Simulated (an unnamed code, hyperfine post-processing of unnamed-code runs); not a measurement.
**Muon sites in NiO**

Aim: the sites at which an implanted muon comes to rest in NiO, and what a muon-spin experiment would see there. The muon is a hydrogen atom in the runs.

Method: DFT, PBE+U, plane-wave PAW, PAW set soft_2, collinear spin, scalar-relativistic, in the unnamed code.

This is a report of a sequence of runs, with most program output left out.

## 1. The structure

The structure is cubic, space group Fm-3m (No. 225). The conventional cell has a = 4.172 Å, b = 4.172 Å, c = 4.172 Å, α = 90.00°, β = 90.00°, γ = 90.00°. Ni has 6 O at 2.09 Å nearest. Nearest to O lie 6 Ni at 2.09 Å. Farther neighbours and most contacts between anions are not listed.

The magnetic order is assumed, not searched for: a collinear antiferromagnetic pattern that fits the cell.

## 2. The host

The host is run first, to get the moments from which the muon runs start.

Input file input.yaml:

```yaml
crystal:
  lattice:
    - [4.17180328, 4.17180328, 0.0]
    - [0.0, 4.17180328, 4.17180328]
    - [4.17180328, 0.0, 4.17180328]
  atoms:
    - { symbol: Ni, position: [0.0, 0.0, 0.0], spin: 2.0 }
    - { symbol: Ni, position: [0.5, 0.0, 0.0], spin: 2.0 }
    - { symbol: Ni, position: [0.0, 0.0, 0.5], spin: -2.0 }
    - { symbol: Ni, position: [0.5, 0.0, 0.5], spin: -2.0 }
    - { symbol: Ni, position: [0.0, 0.5, 0.0], spin: 2.0 }
    - { symbol: Ni, position: [0.5, 0.5, 0.0], spin: 2.0 }
    - { symbol: Ni, position: [0.0, 0.5, 0.5], spin: -2.0 }
    - { symbol: Ni, position: [0.5, 0.5, 0.5], spin: -2.0 }
    - { symbol: O, position: [0.25, 0.25, 0.25] }
    - { symbol: O, position: [0.75, 0.25, 0.25] }
    - { symbol: O, position: [0.25, 0.25, 0.75] }
    - { symbol: O, position: [0.75, 0.25, 0.75] }
    - { symbol: O, position: [0.25, 0.75, 0.25] }
    - { symbol: O, position: [0.75, 0.75, 0.25] }
    - { symbol: O, position: [0.25, 0.75, 0.75] }
    - { symbol: O, position: [0.75, 0.75, 0.75] }
magnetization:
  spin_polarized: true
kpoints:
  mp_grid: { grid: [3, 3, 3] }
scf:
  lower_state_search: "off"
  occupations: { method: fermi_dirac, width: 0.05 }
hamiltonian:
  xc: pbe
  hubbard: [{ species: Ni, l: d, u_eff: 6 }]
output:
  efg:
    contact_densities: true
    quadrupole_moments_barn: { Ni: 0.162, O: -0.02558 }
  forces: true
```

Launch:

```
$ dft run input.yaml --threads 4 --pin off --max-ram 8192MiB --backend cpu --events-out ev --progress --plain --runs-dir out
```

Wall time 4.7 s (4 threads of Arm Neoverse V2, shared host); peak memory 0.81 GiB.

The magnetic ions carry 1.66 μB in their spheres.

The cell carries a net spin moment of 0.00 μB and an absolute one of 14.34 μB, so the moments cancel.

## 3. Start at (0.130, 0.113, 0.118), cell charge +1

The muon is put into a void, 1.74 Å from the nearest atom. The cell has one electron fewer, as for a bare positive muon.

Input file input.yaml:

```yaml
crystal:
  lattice:
    - [4.17180328, 4.17180328, 0.0]
    - [0.0, 4.17180328, 4.17180328]
    - [4.17180328, 0.0, 4.17180328]
  atoms:
    - { symbol: Ni, position: [0.0, 0.0, 0.0], spin: 1.7 }
    - { symbol: Ni, position: [0.5, 0.0, 0.0], spin: 1.7 }
    - { symbol: Ni, position: [0.0, 0.0, 0.5], spin: -1.7 }
    - { symbol: Ni, position: [0.5, 0.0, 0.5], spin: -1.7 }
    - { symbol: Ni, position: [0.0, 0.5, 0.0], spin: 1.7 }
    - { symbol: Ni, position: [0.5, 0.5, 0.0], spin: 1.7 }
    - { symbol: Ni, position: [0.0, 0.5, 0.5], spin: -1.7 }
    - { symbol: Ni, position: [0.5, 0.5, 0.5], spin: -1.7 }
    - { symbol: O, position: [0.25, 0.25, 0.25] }
    - { symbol: O, position: [0.75, 0.25, 0.25] }
    - { symbol: O, position: [0.25, 0.25, 0.75] }
    - { symbol: O, position: [0.75, 0.25, 0.75] }
    - { symbol: O, position: [0.25, 0.75, 0.25] }
    - { symbol: O, position: [0.75, 0.75, 0.25] }
    - { symbol: O, position: [0.25, 0.75, 0.75] }
    - { symbol: O, position: [0.75, 0.75, 0.75] }
    - { symbol: H, position: [0.12964, 0.11286, 0.11765] }
magnetization:
  spin_polarized: true
total_charge: 1
kpoints:
  mp_grid: { grid: [3, 3, 3] }
scf:
  lower_state_search: "off"
  occupations: { method: fermi_dirac, width: 0.05 }
hamiltonian:
  xc: pbe
  hubbard: [{ species: Ni, l: d, u_eff: 6 }]
output:
  efg:
    contact_densities: true
    quadrupole_moments_barn: { Ni: 0.162, O: -0.02558 }
  forces: true
# [... lines on directions and stored grids left out ...]
relax:
  f_tol: 0.03
  max_steps: 35
```

It took 4 min on 4 threads; peak memory 1.1 GiB; 15 min of CPU time.

The steps of the relaxation:

```tsv
step	energy less that of the first step (eV)	largest force component (eV/Å)
1	0.0000	1.1104
2	-0.2305	0.6023
3	-0.3534	0.4669
4	-0.4692	0.8891
5	-0.9307	1.4602
6	-1.1544	2.8396
7	-1.4937	0.4461
8	-1.5529	0.1573
9	-1.5570	0.0225
10	-1.5570	0.0226
```

The atoms that moved most (Å):

```tsv
atom	dx	dy	dz	length
H17	0.487	-0.445	-0.392	0.768
Ni1	-0.159	-0.004	-0.010	0.159
Ni2	0.000	0.157	-0.011	0.158
Ni3	0.007	-0.011	0.155	0.156
O12	-0.075	0.073	0.071	0.127
Ni6	-0.043	0.041	0.011	0.061
Ni7	-0.038	0.015	0.035	0.054
Ni8	-0.018	0.036	0.034	0.053
```

Final coordinates:

```xyz
17
Lattice="4.1718 4.1718 0.0000 0.0000 4.1718 4.1718 4.1718 0.0000 4.1718" Properties=species:S:1:pos:R:3 pbc="T T T"
Ni   -0.1587   -0.0035   -0.0096
Ni    2.0863    2.2434   -0.0108
Ni    2.0933   -0.0109    2.2413
Ni    4.1426    2.1116    2.1032
Ni   -0.0123    2.0961    2.0963
Ni    2.0427    4.2129    2.0970
Ni    2.0477    2.1005    4.2065
Ni    4.1543    4.2079    4.2062
O     2.0645    2.0882    2.0856
O     4.1668    4.1904    2.0859
O     4.1644    2.0906    4.1868
O     6.1823    4.2449    4.2427
O     2.0887    4.1664    4.1626
O     4.1372    6.2897    4.1854
O     4.1370    4.1891    6.2873
O     6.2375    6.2898    6.2871
H     1.5190    0.5662    0.5697
```

Nearest to the muon at the end: O 0.99 Å, Ni 1.86 Å, Ni 1.86 Å, Ni 1.86 Å, O 2.22 Å, O 2.22 Å. Contact field -0.056 T.

Local field by direction of the up moments, on the Cartesian axes of the input's lattice (dipolar tensor of the spin density, contact field, Lorentz field 0.000 T):

```tsv
moments along	dipolar field (T)	|B| (T)	precession (MHz)
x	0.206, 0.482, -0.200	0.543	73.6
y	0.482, 0.208, 0.200	0.544	73.7
z	-0.200, 0.200, -0.414	0.549	74.4
```

The relaxation ends 92 meV an atom lower, with a largest force component of 0.023 eV/Å.

## 4. Start at (0.086, 0.256, 0.256), cell charge +1

The muon is put 0.93 Å from its nearest atom, a rough guess at a bonding site. The cell has one electron fewer, as for a bare positive muon.

Edit input.yaml of step 3 so:

```diff
@@ -22,3 +22,3 @@
     - { symbol: O, position: [0.75, 0.75, 0.75] }
-    - { symbol: H, position: [0.12964, 0.11286, 0.11765] }
+    - { symbol: H, position: [0.0865, 0.25599, 0.25599] }
 magnetization:
```

It took 4.5 min on 4 threads; peak memory 1.1 GiB.

Step by step:

```tsv
step	energy less that of the first step (eV)	largest force component (eV/Å)
1	0.0000	4.0002
2	-0.7061	1.9063
3	-0.9381	0.2289
4	-0.9516	0.3149
5	-0.9616	0.0820
6	-0.9871	0.2598
7	-0.9837	0.8797
8	-1.0073	0.1161
9	-1.0178	0.0328
10	-1.0179	0.0286
```

Relaxation step 7 was tried and not accepted.

The atoms that moved most (Å):

```tsv
atom	dx	dy	dz	length
H17	0.101	0.117	0.455	0.480
Ni5	-0.141	0.033	-0.065	0.158
Ni3	0.031	-0.135	-0.056	0.149
Ni7	0.028	0.020	0.098	0.104
O16	-0.054	-0.052	0.015	0.076
O9	0.028	0.028	-0.064	0.075
O14	0.019	0.001	-0.055	0.058
O12	0.004	0.014	-0.050	0.051
```

The relaxed structure:

```
Ni O H
1.0
     4.17180    4.17180    0.00000
     0.00000    4.17180    4.17180
     4.17180    0.00000    4.17180
Ni O H
8 8 1
Direct
  0.00314 0.99578 0.99707
  0.50102 0.99488 0.99485
  0.99428 0.97345 0.51321
  0.50100 0.99455 0.50091
  0.99485 0.51301 0.97147
  0.50106 0.50060 0.99472
  0.99409 0.51074 0.51274
  0.50745 0.49465 0.49442
  0.26433 0.24231 0.24232
  0.75918 0.24559 0.24562
  0.25185 0.24879 0.74532
  0.75801 0.24526 0.74287
  0.25174 0.74512 0.24933
  0.75891 0.74137 0.24555
  0.25192 0.74545 0.74539
  0.73554 0.75209 0.75159
  0.05812 0.31233 0.30861
```

Nearest to the muon at the end: O 0.99 Å, Ni 1.86 Å, Ni 1.86 Å, Ni 1.87 Å, O 2.21 Å, O 2.22 Å. Contact field 0.048 T.

Local field by direction of the up moments, on the Cartesian axes of the input's lattice (dipolar tensor of the spin density, contact field, Lorentz field 0.000 T):

```tsv
moments along	dipolar field (T)	|B| (T)	precession (MHz)
x	0.415, -0.196, 0.195	0.540	73.1
y	-0.196, -0.207, -0.474	0.537	72.8
z	0.195, -0.474, -0.209	0.537	72.8
```

The relaxation ends 60 meV an atom lower, with a largest force component of 0.029 eV/Å.

## 5. The sites together

```tsv
start	cell charge	energy above the lowest of this charge (eV)	nearest atoms (Å)	contact field (T)	precession, moments along x, y, z (MHz)
1	+1	0.00	O 0.99, Ni 1.86	-0.056	73.6, 73.7, 74.4
2	+1	0.00	O 0.99, Ni 1.86	0.048	73.1, 72.8, 72.8
```

## 6. Results

```
lowest site found : O 0.99, Ni 1.86 Å; precession 73.1, 72.8, 72.8 MHz for moments along x, y, z
```

The positive muon binds to one O at 0.99 Å. With the assumed pattern its spin would precess in zero field at 73, 73 or 73 MHz for moments along x, y or z. The field hangs on the pattern, which need not be the crystal's real order. Two starts end with the same nearest neighbours, probably on sites alike in the crystal; the cell's shape, the spin pattern and the force tolerance can still part their energies a little. Only a few starting points were tried, so a lower site may exist. The muon is held at rest: its zero-point motion, several tenths of an eV, can reorder sites and changes contact couplings. A charged cell sits in a uniform background, and the muon's images lie only 5.9 Å apart, which can shift site energies by tenths of an eV.

[Logs are printed without paths, hosts, clocks, repeated set-up lines and the standing remarks that a program may print on its own settings, such as how far it seeks lower states.]

[Hosts, paths, dates, database ids (printed as entryN), source tags and the programs' standing remarks are cut or masked in the printed files.]
